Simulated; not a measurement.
# The vacancy V_O in SiO2 (P3_121) at charge +2, part 2 of 2

Aim: the structure, spin and electronic states of V_O in SiO2 (P3_121) with charge +2. The model is a cell of 72 host atoms with 1 O taken out.

Plane-wave PAW DFT, r2SCAN; relaxation and single points of a defect supercell at fixed charge in a uniform background.

So far: The starting structure; Relaxing the atoms, r2SCAN.

### 2. Relaxing the atoms, r2SCAN (continued)

Level of this step: plane-wave PAW DFT, r2SCAN; relaxation of all atoms of a defect supercell at fixed charge in a uniform background; PAW set soft_1.

Relaxation path:

```
step  energy less that of the first step (eV)  largest force component (eV/Å)
   1                                   0.0000                          3.5992
   2                                  -2.0618                          2.7049
   3                                  -4.7114                          2.7612
   4                                  -5.8721                          1.3018
   5                                  -6.2761                          0.6216
   6                                  -6.5097                          0.4094
   7                                  -6.7361                          0.5582
   8                                  -6.9993                          0.7696
   9                                  -7.0309                          1.4046
  10                                  -7.2086                          0.1585
  11                                  -7.2247                          0.0915
  12                                  -7.2258                          0.0154
  13                                  -7.2258                          0.0154
```

The atoms that moved most (Å, from the sites as typed, ahead of the random displacement, the mean shift of all atoms taken out):

| atom | dx | dy | dz | length |
| --- | --- | --- | --- | --- |
| Si29 | -0.774 | 0.671 | 0.884 | 1.353 |
| Si10 | 0.115 | -0.542 | -0.245 | 0.606 |
| O30 | 0.285 | -0.173 | -0.302 | 0.450 |
| O14 | -0.205 | 0.276 | 0.270 | 0.437 |
| O22 | -0.228 | -0.154 | -0.231 | 0.360 |
| O34 | -0.179 | 0.253 | 0.142 | 0.341 |
| O33 | -0.221 | 0.211 | 0.144 | 0.337 |
| O9 | 0.006 | -0.246 | -0.157 | 0.292 |

The largest force component ends at 0.0154 eV/Å, within the tolerance of 0.02 eV/Å. The energy fell by 7.23 eV, counted from the randomly displaced start.

Neighbours of the ideal centre at the end:

| atom | distance (Å) |
| --- | --- |
| Si10 | 2.218 |
| O15 | 2.570 |
| O4 | 2.665 |
| O9 | 2.825 |
| O34 | 2.888 |
| O14 | 2.947 |
| O33 | 2.949 |
| Si29 | 2.961 |

Among the atoms that came to bonding distance: Si29–O30 1.82 Å (from 3.62).

### 3. Single point on the relaxed structure

The relaxed structure is kept and the sampling changed to a 2×2×2 shifted mesh. This run also reports how far each state near the gap is spread.

The sampling is now a 2×2×2 shifted mesh.

Input file qp2.point/input.yaml:

```yaml
crystal:
  checkpoint: "../qp2.relax.run"
  host: checkpoint
total_charge: 2
basis:
  ecutwfc: 500
  xc_grid: 2
hamiltonian:
  xc: r2scan
  pseudopotentials: { kind: paw, paw: { folder: soft_1 } }
kpoints:
  mp_grid: { grid: [2, 2, 2], shift: [0.5, 0.5, 0.5] }
scf:
  occupations: { method: fermi_dirac, width: 0.01 }
  max_iter: 80
output:
  forces: true
  eigenvalues: true
  charged_corrections:
    epsilon: [2.49, 2.49, 2.52]
    static_epsilon: [4.64, 4.64, 4.86]
    defect_position: [0.293394, 0.427913, 0.558959]
  eigenstates: { localisation: true }
  populations: true
  band_densities: [{ bands: [v1, v1] }, { bands: [c1, c1] }]
  write_density: true
  write_potential: true
  volumetric_format: npy
  elf: true
checkpoint:
  read: "../qp2.relax.run"
  write: "../qp2.point.run"
  compress: false
  write_wavefunctions: false
  write_every: 100000
```

Launch:

```console
$ dft run input.yaml --threads 8 --pin off --max-ram 22609MiB --backend cpu --events-out ev --progress --plain --runs-dir out
```

Numbers of over 12 decimals in the logs are rounded to 6 here.

Log:

```text
[...]
crystal.checkpoint: the structure is that of <dir>, a `relax` run, at its step 13: its result, under r2scan at a charge of 2 e; 71 atoms read, 0 with a starting moment; crystal.structure_sha256 for this input is
[...]
Crystal: 71 atoms, lattice volume = 908.797 Å³
Basis set: ecut = 500 eV, 23025 PW (Γ), exchange–correlation on 144×144×160 points (8 copies of the dense FFT grid, shifted against one another)
Bands: 259, of which v1, the nominal top of the filled ones, is band 188 counted from 1 (187 counted from 0)
Symmetry: 1 space group operations
[...]
k-points: 4 of 8 (time reversal used)
[...]
SCF iter   4: F=-42159.299529 eV  HF=-42159.299529 eV  |F-HF|=1.19e-8  |Δ(HF+E_count)|=   9.03e-8  Δρ=1.77e-6  dr2=2.88e-8  dr2_τ=1.16e-9  ethr=2.66e-11  ⟨swp⟩=11.2  Hψ=8542  notcnv=0
SCF 1 converged in 4 iterations: F = -42159.299529 eV  dr2 = 2.88e-8
[...]
SCF converged after 4 iterations
Free energy (F): -42159.299529 eV
[...]
Internal energy: -42159.299529 eV  (E = F + TS)
E sigma→0 (E₀):  -42159.299529 eV
Fermi energy:    4.779439 eV
[...]
--- Forces (eV/Å), atoms counted from 1 ---
  atom   1  Si    -0.00170232    -0.00148110    -0.00233826
  atom   2  Si    -0.00692025     0.00344902    -0.00701581
  [... 1 atom left out ...]
  atom   4  O      0.01824172    -0.00101805     0.01687719
  [... 4 atoms left out ...]
  atom   9  O     -0.00275116    -0.00075397    -0.00105873
  atom  10  Si    -0.01521651    -0.00023529    -0.01582345
  [... 3 atoms left out ...]
  atom  14  O     -0.00702609     0.00707428     0.00086767
  atom  15  O     -0.00194188    -0.00098962    -0.00011525
  [... 9 atoms left out ...]
  atom  25  O      0.00298012    -0.00136674    -0.00214088
  atom  26  O      0.00539243    -0.00136562    -0.00309109
  [... 2 atoms left out ...]
  atom  29  Si     0.00513290     0.00027315    -0.00299450
  [... 3 atoms left out ...]
  atom  33  O     -0.00165545    -0.00416909     0.00319739
  atom  34  O     -0.00010783    -0.00220940    -0.00217131
  [... 37 atoms left out ...]
  max |Σ_I F_I| component: 2.61e-3 eV/Å
[...]
F Makov-Payne    = n/a  (the rows are of the electrons' constant alone; dft place-levels tells what screens the charge)
[...]
--- Band table (eV) ---
[...]
[... further k-points left out ...]
--- Löwdin populations: 71 sites ---
  site symbol       q [e]
     0     Si      2.1868
     1     Si      2.1695
  [... 1 atom left out ...]
     3      O      6.7374
  [... 4 atoms left out ...]
     8      O      6.7381
     9     Si      2.1161
  [... 3 atoms left out ...]
    13      O      6.7662
    14      O      6.7222
  [... 9 atoms left out ...]
    24      O      6.7870
    25      O      6.7788
  [... 2 atoms left out ...]
    28     Si      2.1991
  [... 3 atoms left out ...]
    32      O      6.7766
    33      O      6.7656
  [... 37 atoms left out ...]
  spilling = 0.013669 (of n_electrons = 376.000000)
--- Band densities, each state counted as filled ---
  window                                       electrons  max residual (eV)  cut levels
  bands: [v1, v1]                               2.000000             3.2e-9           0
  bands: [c1, c1]                               2.000000             7.1e-5           0
```

Wall time 75 s (8 threads of Arm Neoverse V2, shared host); peak memory 5.3 GiB; 8.2 min of CPU time.

The column dr2 measures how far the density is from self-consistency, as an energy; F and HF (Harris–Foulkes) agree once it is small.

Under r2SCAN at a 2×2×2 shifted mesh the largest force component on this structure is 0.02 eV/Å.

States next to the filling edge at the first k-point, on the run's own zero (eigenstates.tsv). The participation number counts the atoms that a state is spread over, of 71; bands count from 0.

| spin | band | energy (eV) | occupation | participation | largest share on | share |
| --- | --- | --- | --- | --- | --- | --- |
| both | 182 | 1.789 | 2.00 | 23.7 | O17 | 0.10 |
| both | 183 | 1.866 | 2.00 | 28.3 | O43 | 0.06 |
| both | 184 | 1.913 | 2.00 | 22.7 | O51 | 0.10 |
| both | 185 | 1.950 | 2.00 | 27.5 | O57 | 0.07 |
| both | 186 | 2.008 | 2.00 | 23.9 | O40 | 0.08 |
| both | 187 | 2.027 | 2.00 | 19.5 | O42 | 0.10 |
| both | 188 | 7.579 | 0.00 | 4.7 | Si10 | 0.42 |
| both | 189 | 8.208 | 0.00 | 3.5 | Si10 | 0.50 |
| both | 190 | 9.072 | 0.00 | 23.4 | O30 | 0.12 |
| both | 191 | 9.852 | 0.00 | 57.1 | O30 | 0.03 |
| both | 192 | 10.179 | 0.00 | 53.3 | O25 | 0.04 |

Under r2SCAN at the first k-point of a 2×2×2 shifted mesh, the highest filled state is spread over 20 of 71 atoms, and the lowest empty one, 5.55 eV above it, is spread over 5 of 71 atoms.

Valence electrons by atom (Löwdin), nearest atoms first, with the excess over far atoms of the same element, which can also hold differences between inequivalent host sites (the log counts sites from 0):

```
atom  distance from the centre (Å)  electrons  excess
Si10                          2.22      2.116  -0.073
 O15                          2.57      6.722  -0.058
  O4                          2.67      6.737  -0.042
  O9                          2.82      6.738  -0.042
 O34                          2.89      6.766  -0.014
 O14                          2.95      6.766  -0.014
 O33                          2.95      6.777  -0.003
Si29                          2.96      2.199   0.010
```

Smooth density of the highest filled band in the bc plane at fractional x = 0.293, through the centre, with atoms of Si and O within 0.45 Å of it.

Ten steps, logarithmic in the rise over the least value, from '_' (0.00 × 1e-2 Å⁻³) to '@' (1.73 × 1e-2 Å⁻³), each cell a mean:
```
..______..::..______..::::::..__________________..::----
________......__....________________________________..__
______________......________......______________________
....::..____....::..______..::----..____________________
::====--..____......______..--==--....________________..
--++**==::__________________....::::..________________..
::==++==..____________________..::::..__________________
__::::::____________________________..::....____________
..________..________________________::----..________....
..__________________________________..::::..______..----
..______________________________________________..--**++
..__________________________________..::::..______--==--
__________________________________..::--::::::::____..__
____________________________________..::::----::..______
__________________________..::----..____..::....________
::::..____________________::++##**==::______________..::
++==::__________________..--##@@@@**--..__________..::==
**==..__________________..::==%%%%**--..__________..::++
......____________________....====--..______________..::
..::..........________....____......____________________
__....::----..____..::====::________......______________
____..::----::____..==####--______....::..________......
..____..::::..____..==%%@@++..______....________..==**++
::________....____..--**##++::__________________..++##++
```
Columns run along b (9.8 Å), rows up along c (10.8 Å). Atoms in or near the plane, at fractional coordinates: Si at (0.27, 0.00), O at (0.43, 0.06), Si at (0.20, 0.48), Si at (0.01, 0.67), Si at (0.76, 0.00), O at (0.91, 0.04), Si at (0.77, 0.50), O at (0.94, 0.55).

Smooth density of the lowest empty band in the bc plane at fractional x = 0.293, through the centre, with atoms of Si and O within 0.45 Å of it.

Ten steps, logarithmic in the rise over the least value, from '_' (0.00 Å⁻³) to '@' (0.27 Å⁻³), each cell a mean:
```
________________________________________________________
________________________________________________________
________________________________________________________
________________________________________________________
________________________________________________________
________........________________________________________
____..::::::..............______________________________
____::::::......::::::::::....__________________........
____........__::--====----::....______________........__
..______----..==****++++==--::....__________....::::..::
--__::::::..==##%%%%##**++--::::..__________..::::::++**
::::==++++==**@@@@@@%%**++==--::..____________..__..==++
..==**####==--##@@@@##**++--::....______________________
::==**####==..==**##**++==--::..______________________..
::==++++++==::::--====--::....________________________..
..::--====--::....::::....______________________________
......::::::..........______....________________________
::::..__........________________________________________
________________________________________________________
________________________________________________________
________________________________________________________
________________________________________________________
____________________________________________________..__
________________________________________________________
```
Columns run along b (9.8 Å), rows up along c (10.8 Å). Atoms in or near the plane, at fractional coordinates: Si at (0.27, 0.00), O at (0.43, 0.06), Si at (0.20, 0.48), Si at (0.01, 0.67), Si at (0.76, 0.00), O at (0.91, 0.04), Si at (0.77, 0.50), O at (0.94, 0.55).

ELF in the bc plane at fractional x = 0.293, through the centre, with atoms of Si and O within 0.45 Å of it. It is the smooth field of the valence electrons, not physical close to the nuclei.

Ten even steps from '_' (0.00) to '@' (0.84), each cell a mean:
```
++..____..::::::....==++**++::______..::::::..::##%%@@%%
________..::::::::::....______________..::::....::----::
__..________....::--..______::====::____..::::..________
++**++::______..::::..____::##%%%%**--__....::..______--
%%%%%%++..______....______++%%@@@@@@**::......______::**
@@@@@@**::______________..==%%@@@@@@##--..__________--**
##%%##==......____________::++##%%**--::::..________::==
::::::--==****==::__________..::::::--++**++::____..::::
==..::**%%@@%%##==..____________..--**%%%%##--__--**%%##
@@==::++%%@@@@##++..____________..--**##%%##--::##%%%%@@
@@++..::++##**++--..______________..::====--..==@@%%++##
@@++....::::::......________________..::::::..--%%@@%%@@
**::__::++====--::....______________::++++==::..==**%%%%
..____==####**==::..________________::==++==::......::::
______..==++==--..________--++++::____..........________
++++::__........________--##@@@@##==..______________..==
@@%%##--______________..++%%@@@@@@##--____________..++%%
@@@@%%++..____________..==%%@@@@@@##--____________::**@@
@@@@##--________________::++%%@@%%==..____________..++%%
****==::--====..____::----::::----::--==--..________::==
::..--++##%%##--__--##%%@@%%--..--**%%%%##==....--==++--
++::--##%%%%%%==::**@@%%##@@##::==##%%@@%%++::==%%%%@@@@
##::..==**##**::::%%@@****@@##::::++##%%##--::##@@%%%%@@
%%::__..::::::::::++@@@@@@@@**..__::====::::::**@@%%@@@@
```
Columns run along b (9.8 Å), rows up along c (10.8 Å). Atoms in or near the plane, at fractional coordinates: Si at (0.27, 0.00), O at (0.43, 0.06), Si at (0.20, 0.48), Si at (0.01, 0.67), Si at (0.76, 0.00), O at (0.91, 0.04), Si at (0.77, 0.50), O at (0.94, 0.55).

From the caveats of place-levels on the r2SCAN run of this state at a 2×2×2 shifted mesh, each cut to its opening words:

- charge +2: it parts from the run at its places by a charge that spreads by about 2.1 Å along one vector (1.5 Å or more is wide), by its potential at epsilon [2.49, 2.49, [...]
- charge +2: its alignment with the host at atomic sites is doubtful: a part of the defect, Si at [0.1949, 0.5782, 0.7482], stands 2.96 Å off the defect's place or the [...]
- charge +2: its alignment with the host at atomic sites is doubtful: the mean over the far sites moves by +0.1194 eV from their farther parts to their nearer, more than [...]
- charge +2: the far atoms show a dipole or second moment of the defect's charge, for which the correction takes or leaves out 0.728 eV: further moments aren't read, and [...]

### 4. Summary of results

* charge: +2
* total moment: none, the run has no spin polarisation
* energy gained in the first finished relaxation of this state as set up: 7.23 eV, from the randomly displaced start
* largest displacement from the ideal sites: 1.35 Å
* atoms nearest to the centre: Si 2.22, O 2.57, O 2.67, O 2.82, O 2.89, O 2.95, O 2.95, Si 2.96 Å
* highest filled state at the first k-point: spread over 20 of 71 atoms
* lowest empty state at the first k-point: 5.55 eV above it, spread over 5 of 71 atoms

**Reading.** At charge +2 the cell relaxes by 7.23 eV from its start (a figure that depends in part on that start) in its first finished relaxation; after the last one (r2SCAN) atoms stand up to 1.35 Å from the ideal sites; at the first k-point the highest filled state is spread over 20 of 71 atoms and the lowest empty one lies 5.55 eV above it. place-levels (r2SCAN) holds charge +2 at 0 μB, and puts (+2/+1) at 2.74 eV (no change of the lowest state) above the valence top, with a gap of 6.60 eV. The energy fell by 7.226 eV from the randomly displaced start; against the sites as typed, Si29 ends farthest off, by 1.35 Å, once the mean shift is taken out. Atoms in the farther half of the cell moved by 0.11 Å (median): the host may distort by itself, the coarse k-points may move its atoms, or the cell is too small for the defect's strain, so these moves and energies may not be those of an isolated defect. Against a neutral run at the same places, place-levels reads the difference in charge as wide (2.13 Å where it is widest against the cell, wide from 1.48 Å); the carrier so read can be that of either run. Keep in mind: r2SCAN makes the gap too small and tends to spread out bound carriers.

[Logs are printed without paths, hosts, clocks, repeated set-up lines and the standing remarks that a program may print on its own settings, such as how far it seeks lower states.]

[Hosts, paths, dates, database ids (printed as entryN), source tags and the programs' standing remarks are cut or masked in the printed files.]

[A defect's name tells the site on which it was built; relaxed atoms can leave that site.]

[For some hosts the program warned that the k-mesh of the response run may be too coarse for force constants and the static dielectric constant; such warnings are not shown here.]
